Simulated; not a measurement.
# Relaxing I-4 (COD entry) Al2CdS4, size series (168 atoms)

Wanted: the relaxed structure of I-4 (COD entry) Al2CdS4, size series (168 atoms) and its electronic structure.

Program: an electronic-structure code. Level of theory: Kohn-Sham DFT, PBE, PAW (set soft_2), plane waves. Results are calculated unless marked as measured.

Report form: the programs' logs are mostly left out.

## (1) Set-up

The cell holds 168 atoms: 48 Al, 24 Cd and 96 S. Its edges and angles: a = 11.128 Å, b = 11.128 Å, c = 30.960 Å, α = 90.0°, β = 90.0°, γ = 90.0°. It derives from Al2CdS4 (I-4, COD entry), repeated 2×2×3. I-4 (COD entry) Al2CdS4 (cell 5.564, 5.564, 10.32, 90, 90, 90), 2 x 2 x 3 conventional cells; every coordinate displaced by a Gaussian of 0.08 Å.

Limits known from the start: Sampling is at Γ alone, for a cell whose shortest periodic width is 11 Å.

## (2) Single point at the start

The forces at the start show how far the geometry lies from a minimum of this functional.

Contents of input.yaml:

```yaml
crystal:
  lattice:
    - [11.128, 0.0, 0.0]
    - [0.0, 11.128, 0.0]
    - [0.0, 0.0, 30.96]
  atoms:
    - { symbol: Al, position: [0.00761, 0.25193, 0.08407] }
    - { symbol: Al, position: [0.24717, 0.99757, 0.25081] }
    - { symbol: Al, position: [0.01222, 0.00187, 0.99639] }
    - { symbol: Al, position: [0.24541, 0.24954, 0.16266] }
    - { symbol: Cd, position: [0.2492, 0.25611, 0.99919] }
    - { symbol: Cd, position: [0.99832, 0.99383, 0.16843] }
    - { symbol: S, position: [0.13999, 0.11753, 0.04345] }
    - { symbol: S, position: [0.38062, 0.38684, 0.03949] }
    - { symbol: S, position: [0.12336, 0.387, 0.29028] }
    - { symbol: S, position: [0.36543, 0.12688, 0.28935] }
    - { symbol: S, position: [0.36116, 0.36889, 0.20606] }
    - { symbol: S, position: [0.11665, 0.13245, 0.20344] }
    - { symbol: S, position: [0.37323, 0.1298, 0.12344] }
    - { symbol: S, position: [0.1304, 0.37355, 0.11844] }
    - { symbol: Al, position: [0.99817, 0.25574, 0.41687] }
    - { symbol: Al, position: [0.24261, 0.98746, 0.58671] }
    - { symbol: Al, position: [0.00519, 0.00063, 0.33842] }
    - { symbol: Al, position: [0.25757, 0.266, 0.50005] }
    - { symbol: Cd, position: [0.25418, 0.24919, 0.33721] }
    - { symbol: Cd, position: [0.99843, 0.99635, 0.49988] }
    - { symbol: S, position: [0.13143, 0.11549, 0.37498] }
    - { symbol: S, position: [0.36916, 0.37919, 0.38087] }
    - { symbol: S, position: [0.12607, 0.37157, 0.61953] }
    - { symbol: S, position: [0.37072, 0.12484, 0.62341] }
    - { symbol: S, position: [0.37637, 0.3793, 0.54814] }
    - { symbol: S, position: [0.11905, 0.12501, 0.54644] }
    - { symbol: S, position: [0.36959, 0.12584, 0.45679] }
    - { symbol: S, position: [0.1311, 0.37021, 0.45328] }
    - { symbol: Al, position: [0.99777, 0.24839, 0.75086] }
    - { symbol: Al, position: [0.27072, 0.98138, 0.91886] }
    - { symbol: Al, position: [0.00048, 0.00661, 0.6671] }
    - { symbol: Al, position: [0.26489, 0.24612, 0.82869] }
    [... 130 atom lines left out ...]
    - { symbol: S, position: [0.63236, 0.87375, 0.95837] }
    - { symbol: S, position: [0.87849, 0.60915, 0.96002] }
    - { symbol: S, position: [0.87892, 0.87265, 0.87712] }
    - { symbol: S, position: [0.62538, 0.63412, 0.87795] }
    - { symbol: S, position: [0.86147, 0.63232, 0.79104] }
    - { symbol: S, position: [0.63473, 0.87781, 0.79618] }
kpoints:
  mp_grid: { grid: [1, 1, 1] }
hamiltonian:
  xc: pbe
scf:
  occupations: { method: fermi_dirac, width: 0.025 }
output:
  forces: true
  stress: true
  populations: intrinsic
  dos:
    method: { smearing: { sigma: 0.15 } }
    de: 0.1
    projected: { site_lists: { Al: [Al], Cd: [Cd], S: [S] } }
  eigenvalues: true
```

Command:

```sh
dft run input.yaml --threads 8 --pin off --max-ram 15872MiB --backend cpu --events-out ev --progress --plain --runs-dir out
```

It took 28 s on 8 threads of AMD EPYC 9R45, shared host; peak memory 6.6 GiB; 3.4 min of CPU time.

Read from the output:

```yaml
free_energy: -310643.1293 eV
free_energy_per_atom: -1849.0662 eV/atom
scf_cycles: 9
pressure: 1.235 GPa
r_m_s_force_component: 1.173 eV/Å
longest_force: 4.677 eV/Å
fermi_energy: 5.942 eV
spacing_of_highest_filled_and_lowest_empty_level: 2.017 eV
```

The r.m.s. force component of 1.2 eV/Å and the pressure of 1.2 GPa set the starting point.

Length of the force by element:

```csv
element,coordination,atoms,mean length of the force (eV/Å),spread,least,most
Al,all,48,1.52,0.838,0.416,4.56
Cd,all,24,1.35,0.442,0.577,2.44
S,all,96,2.11,0.876,0.720,4.68
```

## (3) Cell and atoms relaxed

Cell and atoms are freed together, to release stress as well as forces.

input.yaml, the sections that differ from step 2:

```yaml
output:
  forces: true
relax:
  f_tol: 0.05
  max_steps: 81
  cell: {}
# crystal, kpoints, hamiltonian, scf: as in step 2
```

It took 84 s on 8 threads; peak memory 6.6 GiB; 10 min of CPU time.

The steps of the relaxation:

```csv
step,energy less that of the first step (eV),largest force component (eV/Å),pressure (GPa),volume (Å³)
1,0.0000,3.6036,1.24,3833.85
2,-20.7472,1.3135,-0.18,3869.11
3,-25.7563,0.1931,-0.02,3903.49
4,-25.8588,0.0175,0.00,3920.83
5*,-25.8736,0.0175,0.00,3920.83
```

Relaxation steps marked * repeat the geometry before them on a plane-wave basis chosen anew for their cell, so energy and pressure can jump there.

```csv
cell as run,before,after,change
a (Å),11.128,11.287,+1.4 %
b (Å),11.128,11.288,+1.4 %
c (Å),30.960,30.772,-0.6 %
volume (Å³/atom),22.82,23.34,+2.3 %
```

The atoms that moved most (Å, as changes of fractional coordinates times the final cell):

```csv
atom,dx,dy,dz,length
S65,0.159,0.323,-0.035,0.362
S120,0.272,0.225,0.053,0.357
S12,0.259,-0.001,0.237,0.351
S7,-0.346,0.019,0.034,0.348
Al30,-0.239,0.217,-0.069,0.330
S53,-0.260,0.161,0.123,0.330
S37,-0.049,0.310,-0.094,0.328
S136,0.025,-0.325,0.001,0.326
```

The relaxation changed the energy by -154 meV/atom, and atoms moved by 0.18 Å r.m.s., 0.36 Å at most.

## (4) Structure statistics after relaxation

Bonds before and after, by the cutoffs listed below:

```csv
pair,bonds before,bonds after,mean before (Å),mean after (Å),spread before (Å),spread after (Å)
S-Al,191,192,2.353,2.277,0.109,0.004
S-Cd,96,96,2.417,2.566,0.093,0.001
```

Density 2.99 g/cm³, 23.34 Å³ an atom.

g(r), total and by pair (bins of 0.2 Å):

```csv
r (Å),total,S-S,S-Al,S-Cd,Al-Al,Al-Cd,Cd-Cd
2.20,4.10,0.00,12.55,0.00,0.00,0.00,0.00
2.40,0.00,0.00,0.00,0.00,0.00,0.00,0.00
2.60,1.60,0.00,0.00,9.80,0.00,0.00,0.00
2.80,0.00,0.00,0.00,0.00,0.00,0.00,0.00
3.00,0.00,0.00,0.00,0.00,0.00,0.00,0.00
3.20,0.00,0.00,0.00,0.00,0.00,0.00,0.00
3.40,0.00,0.00,0.00,0.00,0.00,0.00,0.00
3.60,1.21,3.71,0.00,0.00,0.00,0.00,0.00
3.80,3.29,5.64,0.00,0.00,8.90,8.90,0.00
4.00,0.67,0.00,0.00,0.00,0.00,8.25,0.00
4.20,1.54,2.87,0.00,3.73,0.00,0.00,0.00
4.40,1.49,0.87,3.70,0.00,0.00,0.00,0.00
4.60,1.91,0.00,2.78,6.15,0.00,0.00,0.00
4.80,0.92,0.00,2.82,0.00,0.00,0.00,0.00
5.00,0.00,0.00,0.00,0.00,0.00,0.00,0.00
5.20,0.60,1.24,0.00,0.00,0.00,2.48,0.00
5.40,0.00,0.00,0.00,0.00,0.00,0.00,0.00
5.60,1.18,2.06,0.00,0.00,4.11,0.00,8.20
5.80,1.26,0.00,2.91,1.91,0.00,0.00,0.00
6.00,0.89,0.00,0.90,3.67,0.00,0.00,0.00
6.20,0.28,0.00,0.85,0.00,0.00,0.00,0.00
6.40,1.64,2.44,0.81,0.00,4.94,0.00,8.25
6.60,1.16,2.26,0.73,0.00,1.24,0.00,4.07
6.80,1.80,1.31,0.69,1.43,5.60,5.60,0.00
7.00,1.09,2.67,0.68,0.00,0.00,0.00,0.00
7.20,1.03,0.00,2.54,1.25,0.00,0.00,0.00
7.40,0.60,0.60,0.60,1.24,0.00,0.00,0.00
7.60,0.92,0.57,0.56,1.09,0.00,4.47,0.00
```

Bonds by pair of elements; cutoffs follow the first minimum of g(r), held within bounds set by covalent radii, and pairs that aren't listed don't count as bonded:

```csv
pair A-B,cutoff (Å),bonds,mean length (Å),spread (Å),shortest (Å),B about A,A about B
S-Al,2.68,192,2.28,0.004,2.27,2,4
S-Cd,2.98,96,2.57,0.001,2.56,1,4
```

How many atoms have how many bonded neighbours:

```csv
element,mean,3,4
Al,4,0,48
Cd,4,0,24
S,3,96,0
```

Bond angles, per cent of each kind in bins of 5°:

```csv
angle (°),S-Al-S,Al-S-Cd,S-Cd-S,Al-S-Al
100–105,0.0,50.0,0.0,0.0
105–110,50.0,0.0,66.7,0.0
110–115,33.3,50.0,0.0,100.0
115–120,16.7,0.0,33.3,0.0
```

Bond angles (no mean is given where the spread exceeds 20°):

```csv
angle,count,mean (°),spread (°)
S-Al-S,288,110,3.9
Al-S-Cd,192,107,3.4
S-Cd-S,144,110,4.2
Al-S-Al,96,114,0.1
```

Rings of the network by King's shortest-path rule, up to 12 atoms, one path for each pair of neighbours; H, halogens, alkali and alkaline-earth atoms are left out, and the last column divides by all other atoms, bonded or not:

```csv
ring size (atoms),rings,per network atom
6,96,0.571
8,48,0.286
```

By these cutoffs all Al atoms have 4, all Cd atoms have 4 and all S atoms have 3 bonded neighbours. The S-Al-S angle averages 110° with a spread of 4°. Rings of 6 atoms are the most common (67 % of those counted); sizes run from 6 to 8.

## (5) Single point at the relaxed geometry

One more single point at the end of the walk gives the fuller output and checks the residual forces.

Contents of input.yaml:

```yaml
crystal:
  lattice:
    - [11.28738, 3.0e-05, -0.00035]
    - [3.0e-05, 11.28835, 0.00065]
    - [-0.00096, 0.00181, 30.77189]
  atoms:
    - { symbol: Al, position: [0.99935, 0.25073, 0.0833] }
    - { symbol: Al, position: [0.24934, 0.00066, 0.24992] }
    - { symbol: Al, position: [0.99956, 0.0007, 0.99998] }
    - { symbol: Al, position: [0.24936, 0.25086, 0.16658] }
    - { symbol: Cd, position: [0.24937, 0.25078, 2.0e-05] }
    - { symbol: Cd, position: [0.99967, 0.00069, 0.16666] }
    - { symbol: S, position: [0.10932, 0.11925, 0.04454] }
    - { symbol: S, position: [0.38973, 0.38227, 0.04445] }
    - { symbol: S, position: [0.11805, 0.39078, 0.28879] }
    - { symbol: S, position: [0.38083, 0.11045, 0.28873] }
    - { symbol: S, position: [0.35915, 0.36934, 0.21113] }
    - { symbol: S, position: [0.13958, 0.13232, 0.21113] }
    - { symbol: S, position: [0.36803, 0.1411, 0.12207] }
    - { symbol: S, position: [0.13092, 0.36072, 0.12203] }
    - { symbol: Al, position: [0.9993, 0.25061, 0.41666] }
    - { symbol: Al, position: [0.24937, 0.00047, 0.58334] }
    - { symbol: Al, position: [0.99952, 0.00049, 0.33337] }
    - { symbol: Al, position: [0.24934, 0.25065, 0.49995] }
    - { symbol: Cd, position: [0.24966, 0.25057, 0.33341] }
    - { symbol: Cd, position: [0.99943, 0.0006, 0.49995] }
    - { symbol: S, position: [0.10927, 0.11921, 0.37783] }
    - { symbol: S, position: [0.38978, 0.38205, 0.37788] }
    - { symbol: S, position: [0.11781, 0.39045, 0.62217] }
    - { symbol: S, position: [0.38083, 0.11034, 0.62217] }
    - { symbol: S, position: [0.35906, 0.36911, 0.54449] }
    - { symbol: S, position: [0.13959, 0.13199, 0.54448] }
    - { symbol: S, position: [0.3679, 0.14064, 0.45549] }
    - { symbol: S, position: [0.13076, 0.36054, 0.45542] }
    - { symbol: Al, position: [0.99943, 0.25039, 0.74995] }
    - { symbol: Al, position: [0.24951, 0.00059, 0.91663] }
    - { symbol: Al, position: [0.99951, 0.00039, 0.66664] }
    - { symbol: Al, position: [0.24944, 0.25055, 0.83333] }
    [... 130 atom lines left out ...]
    - { symbol: S, position: [0.61797, 0.89093, 0.95549] }
    - { symbol: S, position: [0.88097, 0.61053, 0.95545] }
    - { symbol: S, position: [0.85943, 0.86898, 0.87785] }
    - { symbol: S, position: [0.63957, 0.6321, 0.87788] }
    - { symbol: S, position: [0.86782, 0.64043, 0.78877] }
    - { symbol: S, position: [0.63106, 0.86034, 0.78881] }
kpoints:
  mp_grid: { grid: [1, 1, 1] }
hamiltonian:
  xc: pbe
scf:
  occupations: { method: fermi_dirac, width: 0.025 }
output:
  forces: true
  stress: true
  populations: true
  dos:
    method: { smearing: { sigma: 0.15 } }
    de: 0.1
    projected: { site_lists: { Al: [Al], Cd: [Cd], S: [S] } }
  eigenvalues: true
  write_density: true
  write_potential: true
  volumetric_format: npy
  elf: true
```

The job ended after 29 s (8 threads; peak memory 6.7 GiB; 3.6 min of CPU time).

The run gave:

```yaml
free_energy: -310669.0029 eV
free_energy_per_atom: -1849.2203 eV/atom
scf_cycles: 7
pressure: -0.0005207 GPa
r_m_s_force_component: 0.00502 eV/Å
longest_force: 0.01946 eV/Å
fermi_energy: 5.394 eV
spacing_of_highest_filled_and_lowest_empty_level: 2.694 eV
spilling_of_the_projection: 0.008558
```

Löwdin charges by element (they lack the spilled electrons, 0.061 e an atom on average):

```csv
element,coordination,atoms,mean charge (e),spread,least,most
Al,all,48,0.579,0.0215,0.557,0.600
Cd,all,24,1.30,1.0e-4,1.30,1.30
S,all,96,-0.508,3.0e-4,-0.509,-0.508
```

Density of states as counts of states in windows of 1 eV (from the Fermi level), total and the larger projections:

```csv
from (eV),to (eV),total,S p,Cd d,Al p,Al s,S s
-18,-15,0.0,0.0,0.0,0.0,0.0,0.0
-15,-14,0.1,0.0,0.0,0.0,0.0,0.1
-14,-13,60.9,1.0,0.9,5.6,9.6,42.6
-13,-12,131.0,0.7,2.8,22.0,2.4,100.9
-12,-9,0.0,0.0,0.0,0.0,0.0,0.0
-9,-8,239.9,8.1,227.0,1.4,1.1,2.1
-8,-7,0.1,0.0,0.1,0.0,0.0,0.0
-7,-6,49.9,29.6,1.1,2.5,13.7,1.7
-6,-5,48.7,29.6,0.9,4.2,6.8,2.3
-5,-4,98.7,67.5,1.5,16.1,2.6,3.4
-4,-3,112.2,87.9,1.4,15.3,1.1,2.6
-3,-2,149.6,132.0,2.3,8.5,0.6,2.6
-2,-1,116.9,108.5,1.7,2.3,0.3,1.4
-1,1,0.0,0.0,0.0,0.0,0.0,0.0
1,2,8.6,1.2,0.0,0.7,1.1,1.6
2,3,39.6,5.6,0.1,13.0,0.9,4.3
3,4,126.7,25.1,0.1,33.5,24.0,10.0
4,5,106.4,18.0,0.1,33.5,8.7,3.4
```

The stored curve holds about 1008 of the 1200 electrons; the rest, give or take the few that broadening carries across the Fermi level, lie in deeper levels below its range.

The levels nearest the highest filled one (over half full), pooled over k-points and spins:

```csv
level less the highest filled one (eV),occupation
-0.0193,2
-0.0188,2
-0.0184,2
-0.0178,2
-1.0e-4,2
0,2
2.69,0
3.12,0
3.12,0
3.38,0
3.38,0
3.58,0
```

(Continued in part 2 of 2.)

[Logs are printed without paths, hosts, clocks, repeated set-up lines and the standing remarks that a program may print on its own settings, such as how far it seeks lower states.]

[Hosts, paths, dates, database ids (printed as entryN), source tags and the programs' standing remarks are cut or masked in the printed files.]
